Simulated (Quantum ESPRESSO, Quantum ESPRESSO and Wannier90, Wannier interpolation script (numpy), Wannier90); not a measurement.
**Ir: Hall response under strain**

Aim: follow the Hall conductivities of Ir as the cell is strained.

Method: PBE, plane waves, spinors with spin–orbit coupling; Wannier interpolation, in Quantum ESPRESSO and Wannier90.

This is a report of a sequence of runs, with most program output left out.

The database entry behind the starting cell differs from later determinations by our own check (0.1 to 0.3 % short, probably kX units), so it need not match the best structure at ambient conditions.

## Step 1: The structure

Symmetry: Fm-3m, No. 225, cubic system. Conventional cell: a = 3.831 Å, b = 3.831 Å, c = 3.831 Å, α = 90.00°, β = 90.00°, γ = 90.00°. Nearest to Ir lie 12 Ir at 2.71 Å.

The cell is taken from the Crystallography Open Database. 

## Step 2: Self-consistent run, Quantum ESPRESSO

A spin Hall current needs spin–orbit coupling here, so the states are spinors from the start. The run fixes the density and the energy scale for the windows of the Wannier step.

scf.in reads:

```
&control
  calculation = 'scf', prefix = 'w', outdir = './tmp', pseudo_dir = './pseudo'
/
&system
  ibrav = 0, nat = 1, ntyp = 1
  ecutwfc = 58
  occupations = 'smearing', smearing = 'fd', degauss = 0.003675
  nbnd = 29
  noncolin = .true., lspinorb = .true.
/
&electrons
  conv_thr = 1e-09, mixing_beta = 0.4, mixing_mode = 'plain', electron_maxstep = 100
/
CELL_PARAMETERS angstrom
 0.00000000 1.91560000 1.91560000
 1.91560000 0.00000000 1.91560000
 1.91560000 1.91560000 0.00000000
ATOMIC_SPECIES
 Ir 1.0 Ir.upf
ATOMIC_POSITIONS crystal
 Ir 0.00000000 0.00000000 0.00000000
K_POINTS automatic
 9 9 9 0 0 0
```

Run with:

```console
OMP_NUM_THREADS=1 mpirun -n 8 pw.x -nk 8 -in scf.in > scf.out
```

Wall time 2.4 s (8 MPI ranks of Intel Xeon 6975P-C (Granite Rapids), shared host); 18 s of CPU time.

This step gave:

- Fermi energy: 26.15 eV

The run, held to time reversal, converged; its Fermi energy lies at 26.15 eV on this program's zero.

## Step 3: Non-self-consistent run

This interface needs every point of a uniform mesh, without symmetry, and many empty states for the outer window.

nscf.in reads:

```
&control
  calculation = 'nscf', prefix = 'w', outdir = './tmp', pseudo_dir = './pseudo', verbosity = 'low'
/
&system
  ibrav = 0, nat = 1, ntyp = 1
  ecutwfc = 58
  occupations = 'smearing', smearing = 'fd', degauss = 0.003675
  nbnd = 46
  noncolin = .true., lspinorb = .true.
  nosym = .true., noinv = .true.
/
&electrons
  conv_thr = 1e-09, mixing_beta = 0.4, mixing_mode = 'plain', electron_maxstep = 100, diago_full_acc = .true.
/
CELL_PARAMETERS angstrom
 0.00000000 1.91560000 1.91560000
 1.91560000 0.00000000 1.91560000
 1.91560000 1.91560000 0.00000000
ATOMIC_SPECIES
 Ir 1.0 Ir.upf
ATOMIC_POSITIONS crystal
 Ir 0.00000000 0.00000000 0.00000000
K_POINTS crystal
216
 0.0000000000 0.0000000000 0.0000000000 0.00462963
 0.0000000000 0.0000000000 0.1666666667 0.00462963
 0.0000000000 0.0000000000 0.3333333333 0.00462963
 ... (the rest of the uniform mesh)
```

Run with:

```console
OMP_NUM_THREADS=1 mpirun -n 8 pw.x -nk 8 -in nscf.in > nscf.out
```

Elapsed: 15 s, on 8 MPI ranks; 1.9 min of CPU time.

## Step 4: The interface to Wannier90

Overlaps between neighbouring points give spreads and the position operator; the spin matrices serve the spin current.

pw2wan.in reads:

```
&inputpp
  outdir = './tmp', prefix = 'w', seedname = 'w'
  write_mmn = .true., write_amn = .true., write_spn = .true., spn_formatted = .true.
/
```

Run with:

```console
OMP_NUM_THREADS=1 mpirun -n 8 pw2wannier90.x -in pw2wan.in > pw2wannier90.out
```

Wall time 6.7 s (8 MPI ranks); 52 s of CPU time.

## Step 5: Wannier90

The subspace is chosen for smoothness across the zone with the frozen states kept; with no localisation steps the functions are the projections of the trial orbitals on that subspace.

w.win reads:

```
num_wann = 18
num_bands = 38
exclude_bands = 1-8
dis_win_max = 69.41
dis_froz_max = 29.15
dis_num_iter = 100
dis_conv_tol = 1e-7
dis_mix_ratio = 0.8
num_iter = 0
conv_tol = 1e-6
conv_window = 4
num_print_cycles = 50
guiding_centres = true
spinors = true
spn_formatted = true
write_u_matrices = true
begin projections
f=0.000000,0.000000,0.000000:s;p;d
end projections
begin unit_cell_cart
ang
 0.00000000 1.91560000 1.91560000
 1.91560000 0.00000000 1.91560000
 1.91560000 1.91560000 0.00000000
end unit_cell_cart
begin atoms_frac
Ir 0.00000000 0.00000000 0.00000000
end atoms_frac
mp_grid = 6 6 6
begin kpoints
 0.0000000000 0.0000000000 0.0000000000
 0.0000000000 0.0000000000 0.1666666667
 0.0000000000 0.0000000000 0.3333333333
 ... (the rest of the uniform mesh)
end kpoints
```

Run with:

```console
OMP_NUM_THREADS=1 mpirun -n 8 wannier90.x w > wannier90.out
```

This step gave:

| Quantity | Value |
| --- | --- |
| gauge-invariant spread | 14.66 Å² |
| diagonal spread | 0.003193 Å² |
| off-diagonal spread | 10.53 Å² |
| total spread | 25.19 Å² |

Interpolated by postw90 (geninterp) along a path through the zone, the model misses the run's bands near the Fermi energy by 13 meV r.m.s. (95 meV at most).

## Step 6: Berry-phase sums

Now the model is summed over the zone. Several meshes show the convergence; the finer ones use the symmetry of the state to skip equivalent points.

A script takes Wannier90's subspace and gauge as they are, with no iterations of its own, and reads the exact spin matrices. Pairs of states closer than 0.02 eV are damped in the spin and orbital sums (the key broadening serves the optics alone). Meshes are rounded to multiples of the Wannier mesh, and the results are averaged over the point group, which imposes its zeros and equalities. 

berry.in reads:

```
seed = w
model = wannier90
reduce_mesh = true
fermi_energy = 26.14859
temperature = 300
threads = 8
electrons = 9
meshes = 42 42 42  96 96 96  144 144 144
outer_window = 14.75 69.41
frozen_window = 14.75 29.15
broadening = 0.05
```

Run with:

```console
python berry.py berry.in
```

It took 14 s on 8 threads; peak memory 0.27 GiB.

Counting electrons on the dense mesh moves the Fermi energy by +35 meV from the typed one; the mesh and smearing of the self-consistent run and the miss of the model all enter. All sums of the script use the moved value.

The model follows the run's bands within 1.5 eV of the Fermi energy to 13 meV r.m.s. and 95 meV at worst, inside the 50 and 400 meV that were set as limits.

On the meshes from coarse to fine the spin Hall component z:xy at 300 K reads 283, 283 and 286 (hbar/e) S/cm. The last step changes it by under 1 %, so at the Fermi energy the sum has settled for this model.

T = 300 K, mesh [144, 144, 144]. Table of spin Hall conductivity, z:xy = x:yz = y:zx by shift of the Fermi energy, zero at the neutral filling:

```csv
shift of the Fermi energy (eV),"spin Hall conductivity, z:xy = x:yz = y:zx ((hbar/e) S/cm)"
-1.50,-516
-1.35,-618
-1.20,-705
-1.05,-533
-0.95,-426
-0.80,-329
-0.65,-242
-0.50,-149
-0.35,-44.1
-0.20,79.1
-0.05,228
0.00,286
0.05,345
0.20,546
0.35,756
0.50,975
0.65,1256
0.80,1723
0.95,1974
1.05,1971
1.20,1858
1.35,1667
1.50,1484
```

## Step 7: Self-consistent run, Quantum ESPRESSO

The cell is changed (axial strain -0.040, counted from the unstrained cell), and the chain is run anew.

The cell differs from the one that the last finished run ended in (a 2.709 → 2.684 Å, b 2.709 → 2.684 Å, c 2.709 → 2.765 Å, α 60.0 → 59.0°, β 60.0 → 59.0°, γ 60.0 → 62.0°).

Edit scf.in of step 2 so:

```diff
@@ -14,5 +14,5 @@
 CELL_PARAMETERS angstrom
- 0.00000000 1.91560000 1.91560000
- 1.91560000 0.00000000 1.91560000
- 1.91560000 1.91560000 0.00000000
+ 0.00000000 1.95510106 1.83897600
+ 1.95510106 0.00000000 1.83897600
+ 1.95510106 1.95510106 0.00000000
 ATOMIC_SPECIES
```

Run with:

```console
OMP_NUM_THREADS=1 mpirun -n 8 pw.x -nk 8 -in scf.in > scf.out
```

Elapsed: 4.2 s, on 8 MPI ranks.

Numbers from this step:

* Fermi energy: 26.14 eV

The run, held to time reversal, converged; its Fermi energy lies at 26.14 eV on this program's zero.

## Step 8: Wannier90

Wannier90 is run for this member, with no localisation steps.

Edit w.win of step 5 so:

```diff
@@ -4,3 +4,3 @@
 dis_win_max = 69.41
-dis_froz_max = 29.15
+dis_froz_max = 29.14
 dis_num_iter = 100
@@ -21,5 +21,5 @@
 ang
- 0.00000000 1.91560000 1.91560000
- 1.91560000 0.00000000 1.91560000
- 1.91560000 1.91560000 0.00000000
+ 0.00000000 1.95510106 1.83897600
+ 1.95510106 0.00000000 1.83897600
+ 1.95510106 1.95510106 0.00000000
 end unit_cell_cart
```

Run with:

```console
OMP_NUM_THREADS=1 mpirun -n 8 wannier90.x w > wannier90.out
```

This step gave:

| Quantity | Value |
| --- | --- |
| gauge-invariant spread | 14.56 Å² |
| diagonal spread | 0.002473 Å² |
| off-diagonal spread | 10.42 Å² |
| total spread | 24.98 Å² |

Interpolated by postw90 (geninterp) along a path through the zone, the model misses the run's bands near the Fermi energy by 16 meV r.m.s. (106 meV at most).

## Step 9: Interpolation on dense meshes

The same sums are made on Wannier90's model.

berry.in reads:

```
seed = w
model = wannier90
reduce_mesh = true
fermi_energy = 26.14114
temperature = 300
threads = 8
electrons = 9
meshes = 42 42 42  96 96 96  144 144 144
outer_window = 14.76 69.41
frozen_window = 14.76 29.14
broadening = 0.05
```

Run with:

```console
python berry.py berry.in
```

It took 27 s on 8 threads; peak memory 0.34 GiB.

Counting electrons on the dense mesh moves the Fermi energy by +37 meV from the typed one; the mesh and smearing of the self-consistent run and the miss of the model all enter. All sums of the script use the moved value.

The model follows the run's bands within 1.5 eV of the Fermi energy to 16 meV r.m.s. and 106 meV at worst, inside the 50 and 400 meV that were set as limits.

On the meshes from coarse to fine the spin Hall component z:xy at 300 K reads 607, 608 and 608 (hbar/e) S/cm. The last step changes it by under 1 %, so at the Fermi energy the sum has settled for this model.

## Step 10: The other members

The remaining members follow the same steps, on meshes that follow the cell. Their meshes and the values on the three meshes of the zone sum are listed; a run whose values don't stand shows the reason.

```csv
run,SCF mesh,Wannier mesh,finest sum,spin Hall value on the three meshes
axial strain -0.030,9×9×9,6×6×6,144×144×144,"528, 526, 526"
axial strain -0.020,9×9×9,6×6×6,144×144×144,"452, 452, 452"
axial strain -0.010,9×9×9,6×6×6,144×144×144,"363, 364, 369"
axial strain +0.010,9×9×9,6×6×6,144×144×144,"220, 219, 221"
axial strain +0.020,9×9×9,6×6×6,144×144×144,"167, 160, 165"
axial strain +0.030,9×9×9,6×6×6,144×144×144,"132, 123, 128"
axial strain +0.040,9×9×9,6×6×6,144×144×144,"103, 96, 99"
```

## Step 11: Side by side

```csv
run,spin Hall conductivity ((hbar/e) S/cm),"miss along the path near the Fermi energy, r.m.s. (eV)"
unstrained,286,0.013
axial strain -0.040,608,0.0155
axial strain -0.030,526,0.0109
axial strain -0.020,452,0.012
axial strain -0.010,369,0.0144
axial strain +0.010,221,0.0154
axial strain +0.020,165,0.0131
axial strain +0.030,128,0.0124
axial strain +0.040,99,0.013
```

The runs together, line z:xy. Table of spin Hall conductivity, z:xy by shift of the Fermi energy, zero at the neutral filling; values in (hbar/e) S/cm:

```csv
shift of the Fermi energy (eV),unstrained,axial strain -0.040,axial strain -0.030,axial strain -0.020,axial strain -0.010,axial strain +0.010
-1.50,-516,-166,-243,-330,-428,-610
-1.40,-587,-154,-243,-342,-462,-729
-1.25,-678,-118,-222,-340,-487,-919
-1.15,-704,-83.3,-183,-298,-455,-903
-1.00,-470,-28.6,-124,-223,-343,-584
-0.90,-391,9.1,-87.5,-188,-301,-476
-0.80,-329,47.9,-53.9,-156,-253,-402
-0.65,-242,102,1,-87.2,-173,-306
-0.55,-181,152,56.5,-30.2,-114,-243
-0.40,-80.9,250,163,72.6,-13,-142
-0.30,-5.7,317,250,154,64.5,-66.8
-0.20,79.1,397,344,249,153,17.2
-0.05,228,550,473,403,310,165
0.00,286,608,526,452,369,221
0.05,345,669,583,503,424,281
0.20,546,869,780,698,618,475
0.30,685,1016,925,844,764,612
0.40,827,1172,1075,991,908,759
0.55,1055,1464,1338,1234,1140,993
0.65,1256,1687,1584,1472,1368,1187
0.80,1723,1967,1932,1887,1820,1622
0.90,1936,2063,2068,2057,2016,1834
1.00,1982,2054,2079,2083,2051,1883
1.15,1908,1934,1959,1978,1960,1826
1.25,1799,1806,1828,1842,1836,1717
1.40,1599,1582,1612,1628,1622,1552
1.50,1484,1432,1472,1500,1506,1456
```

The three components z:xy, x:yz and y:zx, in (ħ/e) S/cm:

```csv
run,z:xy,x:yz,y:zx
unstrained,286,286,286
axial strain -0.040,608,200,191
axial strain -0.030,526,203,210
axial strain -0.020,452,213,227
axial strain -0.010,369,244,260
axial strain +0.010,221,329,304
axial strain +0.020,165,373,313
axial strain +0.030,128,436,356
axial strain +0.040,99,490,391
```

## Step 12: A fit, tried on a run left out

If no state crosses the Fermi energy abruptly, the value should move smoothly with the strain ε, and a parabola σ = c0 + c1 ε + c2 ε² should hold the slope and its change. Runs flagged as in doubt, or whose last mesh step exceeds 10 %, are not used. The run “axial strain -0.010” is left out of the fit.

```csv
ε,computed ((hbar/e) S/cm),fit,residual
-0.040,608,618,-10
-0.030,526,523,3
-0.020,452,436,16
0.000,286,288,-2
0.010,221,226,-5
0.020,165,173,-8
0.030,128,129,-1
0.040,99,92,7
```

Least squares gives c0 = 287.9, c1 = -6568 and c2 = 41980 (hbar/e) S/cm, with an r.m.s. residual of 8.0. At ε = -0.010 the fit gives (287.9) + (-6568) × (-0.010) + (41980) × (-0.010)² = 358, and the run left out has 369.

## Step 13: Results

* spin Hall conductivity z:xy, unstrained: 286 (hbar/e) S/cm
* spin Hall conductivity z:xy, axial strain -0.040: 608 (hbar/e) S/cm
* spin Hall conductivity z:xy, axial strain -0.030: 526 (hbar/e) S/cm
* spin Hall conductivity z:xy, axial strain -0.020: 452 (hbar/e) S/cm
* spin Hall conductivity z:xy, axial strain -0.010: 369 (hbar/e) S/cm
* spin Hall conductivity z:xy, axial strain +0.010: 221 (hbar/e) S/cm
* spin Hall conductivity z:xy, axial strain +0.020: 165 (hbar/e) S/cm
* spin Hall conductivity z:xy, axial strain +0.030: 128 (hbar/e) S/cm
* spin Hall conductivity z:xy, axial strain +0.040: 99 (hbar/e) S/cm

**Reading.** The component that moves most, z:xy, spans 99 to 608 (ħ/e) S/cm over the 9 runs whose values stand. The fit misses the run left out by 11 (hbar/e) S/cm, against a spread of 509 over the series. All runs share the errors of the recipe, which such a test can't show. Axial strain changes the main axis by the stated share at fixed volume. Only the intrinsic part is computed; wherever there are carriers, scattering adds side-jump and skew parts of either sign.

[Logs and program files are shortened in this print: banners, set-up blocks, solver, clock and traceback lines can be left out without a mark of their own.]

[Logs are printed without paths, hosts, clocks, repeated set-up lines and the standing remarks that a program may print on its own settings, such as how far it seeks lower states.]

[Hosts, paths, dates, database ids (printed as entryN), source tags and the programs' standing remarks are cut or masked in the printed files.]

[Where a cell is said to come from a database of computed structures, the database is the Materials Project.]

[Lattice constants of own cells that a recipe calls measured were typed without a cited source.]

[This study's Quantum ESPRESSO runs used version 7.5.]
